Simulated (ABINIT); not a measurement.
**WN2 (P-6m2): G0W0 in ABINIT against the bands in the self-energy**

How does the gap of WN2 (P-6m2) converge in the bands in the self-energy?

Calculated with ABINIT 10.8.3; LDA and many-body steps on it, plane waves.

## 1. The structure

It takes space group P-6m2 (No. 187, hexagonal). The conventional cell has a = 2.916 Å, b = 2.916 Å, c = 3.901 Å, α = 90.00°, β = 90.00°, γ = 120.00°. Nearest to W lie 6 N at 2.09 Å. Nearest to N lie 1 N at 1.42 Å and 3 W at 2.09 Å. Farther neighbours and most contacts between anions are not listed.

Structure file:

```cif
data_structure
_symmetry_space_group_name_H-M 'P-6m2'
_symmetry_Int_Tables_number 187
_cell_length_a 2.9164
_cell_length_b 2.9164
_cell_length_c 3.9011
_cell_angle_alpha 90.000
_cell_angle_beta 90.000
_cell_angle_gamma 120.000
_cell_volume 28.74
loop_
_atom_site_label
_atom_site_type_symbol
_atom_site_symmetry_multiplicity
_atom_site_Wyckoff_symbol
_atom_site_fract_x
_atom_site_fract_y
_atom_site_fract_z
_atom_site_occupancy
W1 W 1 f 0.66667 0.33333 0.50000 1
N1 N 2 g 0.00000 0.00000 0.81825 1
```

The cell and positions are those that the Materials Project relaxed with its own functionals (PBE, PBE+U or r2SCAN), kept fixed. Spin-orbit coupling is left out unless a step names it.

## 2. Screening, 3×3×4 mesh, 58 bands, screening to 176.9 eV

This step: ABINIT 10.8.3; RPA screening on LDA, plane waves, norm-conserving pseudopotentials.

The RPA dielectric matrix is built and inverted for each q.

run.abi

```
acell 3*1.0 Angstrom
rprim 
  2.916411721865 -0.000000000017 0.000000000000
  -1.458205860918 2.525686639039 0.000000000000
  0.000000000000 0.000000000000 3.901108730000
ntypat 2
znucl 74 7
natom 3
typat 1 2 2
xred 
  0.666666666667 0.333333333333 0.500000000000
  0.000000000000 -0.000000000000 0.818249040000
  0.000000000000 -0.000000000000 0.181750960000
pp_dirpath "pseudos"
pseudos "W.upf, N.upf"
ecut 36
ngkpt 3 3 4
nshiftk 1
shiftk 0 0 0
kptopt 1
chksymbreak 0
istwfk *1
occopt 1
irdwfk 1
optdriver 3
nband 58
ecuteps 6.5
inclvkb 2
awtr 1
symchi 1
indata_prefix "in"
outdata_prefix "out"
tmpdata_prefix "tmp"
```

Started as:

```console
> OMP_NUM_THREADS=1 mpirun -n 4 abinit run.abi > log
```

Log:

```text
.Version 10.8.3 of ABINIT. v10.8.2 released Aug 2026.

 Symmetries : space group P-6 m 2 (#187); Bravais hP (primitive hexag.)
[... echo of the input left out ...]
== DATASET  1 ==================================================================
-   mpi_nproc: 4, omp_nthreads: 1 (-1 if OMP is not activated)

--- !DatasetInfo
iteration_state: {dtset: 1, }
dimensions: {natom: 3, nkpt: 9, mband: 58, nsppol: 1, nspinor: 1, nspden: 1, mpw: 2041, }
cutoff_energies: {ecut:  36.0, pawecutdg:  -1.0, }
electrons: {nelect:   2.40000000E+01, charge:   0.00000000E+00, occopt:   1.00000000E+00, tsmear:   1.00000000E-02, }

 SCREENING: Calculation of the susceptibility and dielectric matrices

 Based on a program developped by R.W. Godby, V. Olevano, G. Onida, and L. Reining.
 Incorporated in ABINIT by V. Olevano, G.-M. Rignanese, and M. Torrent.
.Using double precision arithmetic ; gwpc =  8

[... cell and pseudopotentials left out ...]
--------------------------------------------------------------------------------

 ==== K-mesh for the wavefunctions ====
 Number of points in the irreducible wedge :     9
[... list of points left out ...]
 Together with 12 symmetry operations and time-reversal symmetry
 yields    36 points in the full Brillouin Zone.

 ==== Q-mesh for the screening function ====
 Number of points in the irreducible wedge :     9
[... list of points left out ...]
 Together with 12 symmetry operations and time-reversal symmetry
 yields    36 points in the full Brillouin Zone.

 setmesh: FFT mesh size selected  =    20x   20x   30
          total number of points  =        12000

 vcoul_init : cutoff-mode = AUXILIARY_FUNCTION
 q-points for optical limit:   1
     1)      0.000010    0.000020    0.000030

- screening: taking advantage of time-reversal symmetry
- Maximum band index for partially occupied states nbvw = 12
- Remaining bands to be divided among processors   nbcw = 46
- Number of bands treated by each node ~11

 Number of electrons calculated from density =   24.0000; Expected =   24.0000
 average of density, n =  0.123765
 r_s =    1.2448
 omega_plasma =   33.9355 [eV]

 calculating chi0 at frequencies [eV] :
  1    0.000000E+00    0.000000E+00
  2    0.000000E+00    3.393554E+01

--------------------------------------------------------------------------------
  q-point number  1        q = ( 0.000000, 0.000000, 0.000000) [r.l.u.]
--------------------------------------------------------------------------------
[... chi0 elements left out ...]
 For q-point:  0.000010 0.000020 0.000030
  dielectric constant =  16.9045
  dielectric constant without local fields =  18.5979

  Average fulfillment of the sum rule on Im[epsilon] for q-point    1 :     65.34  [%]
[... wings left out ...]
  q-point number  2        q = ( 0.333333, 0.000000, 0.000000) [r.l.u.]
--------------------------------------------------------------------------------
[... chi0 elements left out ...]
  Average fulfillment of the sum rule on Im[epsilon] for q-point    2 :     77.65  [%]

 [... 7 further q-points ...]
```

The job ended after 8.7 s (4 MPI ranks of Arm Neoverse V1, shared host; peak memory 0.47 GiB; 34 s of CPU time).

This step gave:

```yaml
eps_infinity_with_local_fields_on_this_mesh_along_the_program_s_q_direction: 16.90
the_same_without_local_fields: 18.60
plasma_frequency: 33.94 eV
plane_waves_in_the_screening_matrix: 159
```

Local fields lower ε∞ by 9 %. On a Γ-centred mesh this coarse the value itself is usually too large, while a short band sum pulls it down.

## 3. 20 bands

This step: G0W0 on LDA, plane waves, norm-conserving pseudopotentials.

run.abi, as its differences from that of step 2:

```diff
@@ -24,8 +24,19 @@
 irdwfk 1
-optdriver 3
-nband 58
+optdriver 4
+nband 20
+gwcalctyp 0
+ecutsigx 36
+symsigma 1
+nkptgw 3
+kptgw 
+  0.3333333333 0.3333333333 0.5000000000
+  0.3333333333 0.3333333333 0.0000000000
+  0.0000000000 0.0000000000 0.0000000000
+bdgw 
+  11 14
+  11 14
+  10 14
 ecuteps 6.5
-inclvkb 2
-awtr 1
-symchi 1
+irdscr 1
+ppmodel 1
 indata_prefix "in"
```

Log:

```text
.Version 10.8.3 of ABINIT. v10.8.2 released Aug 2026.

 Symmetries : space group P-6 m 2 (#187); Bravais hP (primitive hexag.)
[... echo of the input left out ...]
== DATASET  1 ==================================================================
-   mpi_nproc: 4, omp_nthreads: 1 (-1 if OMP is not activated)

--- !DatasetInfo
iteration_state: {dtset: 1, }
dimensions: {natom: 3, nkpt: 9, mband: 20, nsppol: 1, nspinor: 1, nspden: 1, mpw: 2041, }
cutoff_energies: {ecut:  36.0, pawecutdg:  -1.0, }
electrons: {nelect:   2.40000000E+01, charge:   0.00000000E+00, occopt:   1.00000000E+00, tsmear:   1.00000000E-02, }

 SIGMA: Calculation of the GW corrections

 Based on a program developped by R.W. Godby, V. Olevano, G. Onida, and L. Reining.
 Incorporated in ABINIT by V. Olevano, G.-M. Rignanese, and M. Torrent.
.Using double precision arithmetic ; gwpc =  8

[... cell and pseudopotentials left out ...]
--------------------------------------------------------------------------------

 ==== K-mesh for the wavefunctions ====
 Number of points in the irreducible wedge :     9
[... list of points left out ...]
 Together with 12 symmetry operations and time-reversal symmetry
 yields    36 points in the full Brillouin Zone.

 ==== Q-mesh for screening function ====
 Number of points in the irreducible wedge :     9
[... list of points left out ...]
 Together with 12 symmetry operations and time-reversal symmetry
 yields    36 points in the full Brillouin Zone.

 vcoul_init : cutoff-mode = AUXILIARY_FUNCTION
 q-points for optical limit:   1
     1)      0.000010    0.000020    0.000030
 setmesh: FFT mesh size selected  =    25x   25x   40
          total number of points  =        25000

 Number of electrons calculated from density =   24.0000; Expected =   24.0000
 average of density, n =  0.123765
 r_s =    1.2448
 omega_plasma =   33.9355 [eV]

 === KS Band Gaps ===
  >>>> For spin  1
   Minimum direct gap =   1.6519 [eV], located at k-point      :   0.3333  0.3333  0.5000
   Fundamental gap    =   1.2604 [eV], Top of valence bands at :   0.3333  0.3333  0.5000
                                       Bottom of conduction at :   0.3333  0.3333  0.0000
 SIGMA fundamental parameters:
 PLASMON POLE MODEL  1
 number of plane-waves for SigmaX                 2041
 number of plane-waves for SigmaC and W            159
 number of plane-waves for wavefunctions          2041
 number of bands                                    20
 number of independent spin polarizations            1
 number of spinorial components                      1
 number of k-points in IBZ                           9
 number of q-points in IBZ                           9
 number of symmetry operations                      12
 number of k-points in BZ                           36
 number of q-points in BZ                           36
 number of frequencies for dSigma/dE                 9
 frequency step for dSigma/dE [eV]                0.25
 number of omega for Sigma on real axis              0
 max omega for Sigma on real axis  [eV]           0.00
 zcut for avoiding poles [eV]                     0.10

 EPSILON^-1 parameters (SCR file):
 dimension of the eps^-1 matrix on file            159
 dimension of the eps^-1 matrix used               159
 number of plane-waves for wavefunctions          2041
 number of bands                                    58
 number of q-points in IBZ                           9
 number of frequencies                               2
 number of real frequencies                          1
 number of imag frequencies                          1

 matrix elements of self-energy operator (all in [eV])

 Perturbative Calculation

--- !SelfEnergy_ee
iteration_state: {dtset: 1, }
kpoint     : [   0.333,    0.333,    0.500, ]
spin       : 1
KS_gap     :    1.652
QP_gap     :    2.053
Delta_QP_KS:    0.401
data: !SigmaeeData |
     Band     E0 <VxcDFT>   SigX SigC(E0)      Z dSigC/dE  Sig(E)    E-E0       E
       11  10.580 -15.275 -17.954   4.110   0.824  -0.214 -14.096   1.178  11.758
       12  14.224 -17.990 -18.782   2.921   0.821  -0.218 -16.243   1.748  15.971
       13  15.875 -17.786 -12.303  -2.878   0.825  -0.212 -15.637   2.149  18.024
       14  16.050 -17.592 -12.518  -2.157   0.832  -0.202 -15.166   2.427  18.477

--- !SelfEnergy_ee
iteration_state: {dtset: 1, }
kpoint     : [   0.333,    0.333,    0.000, ]
spin       : 1
KS_gap     :    2.046
QP_gap     :    2.870
Delta_QP_KS:    0.824
data: !SigmaeeData |
     Band     E0 <VxcDFT>   SigX SigC(E0)      Z dSigC/dE  Sig(E)    E-E0       E
       11  12.821 -16.371 -17.254   2.824   0.829  -0.206 -14.761   1.610  14.431
       12  13.438 -17.775 -20.404   4.481   0.812  -0.231 -16.270   1.504  14.942
[...]
--- !SelfEnergy_ee
iteration_state: {dtset: 1, }
kpoint     : [   0.000,    0.000,    0.000, ]
spin       : 1
KS_gap     :    2.511
QP_gap     :    3.250
Delta_QP_KS:    0.738
data: !SigmaeeData |
     Band     E0 <VxcDFT>   SigX SigC(E0)      Z dSigC/dE  Sig(E)    E-E0       E
[...]
12  13.045 -16.557 -17.248   2.667   0.830  -0.205 -14.917   1.640  14.685
       13  15.556 -17.597 -12.717  -2.006   0.828  -0.208 -15.218   2.378  17.935
       14  15.556 -17.597 -12.717  -2.006   0.828  -0.208 -15.218   2.378  17.935

== END DATASET(S) ==============================================================
================================================================================

 -outvars: echo values of variables after computation  --------
           etotal      0.0000000000E+00
            nband          20
             nkpt           9
          spgroup         187
 [... the other variables as echoed above ...]

 Calculation completed.
```

Wall time 3.5 s (4 MPI ranks); peak memory 0.37 GiB; 14 s of CPU time.

Numbers from this step:

* G0W0 gap on the points computed: 1.841 eV
* starting gap on the mesh: 1.260 eV
* k of the valence top: 0.3333, 0.3333, 0.5
* k of the conduction bottom: 0.3333, 0.3333, 0
* Z at the valence top: 0.821
* Z at the conduction bottom: 0.832
* least direct G0W0 gap on the computed points: 2.053 eV

(Part 1 of 2 ends here.)

[Paths, hosts, dates, memory and timing lines, banners, echoed tables and standing remarks are left out of the program output.]

[Logs are printed without paths, hosts, clocks, repeated set-up lines and the standing remarks that a program may print on its own settings, such as how far it seeks lower states.]

[Runs of the session that timed out or met a known fault of the program may be left out.]

[Hosts, paths, dates, database ids (printed as entryN), source tags and the programs' standing remarks are cut or masked in the printed files.]

[G0W0 gaps are taken among the corrected bands and points alone; a level outside them can change the order at an edge.]

[Where the unnamed code stands beside ABINIT at settings called matched, ABINIT's density can come from a denser mesh and the files from another edition; pairs whose starting gaps differed by over 0.03 eV were left out, so agreement reads better than it is.]
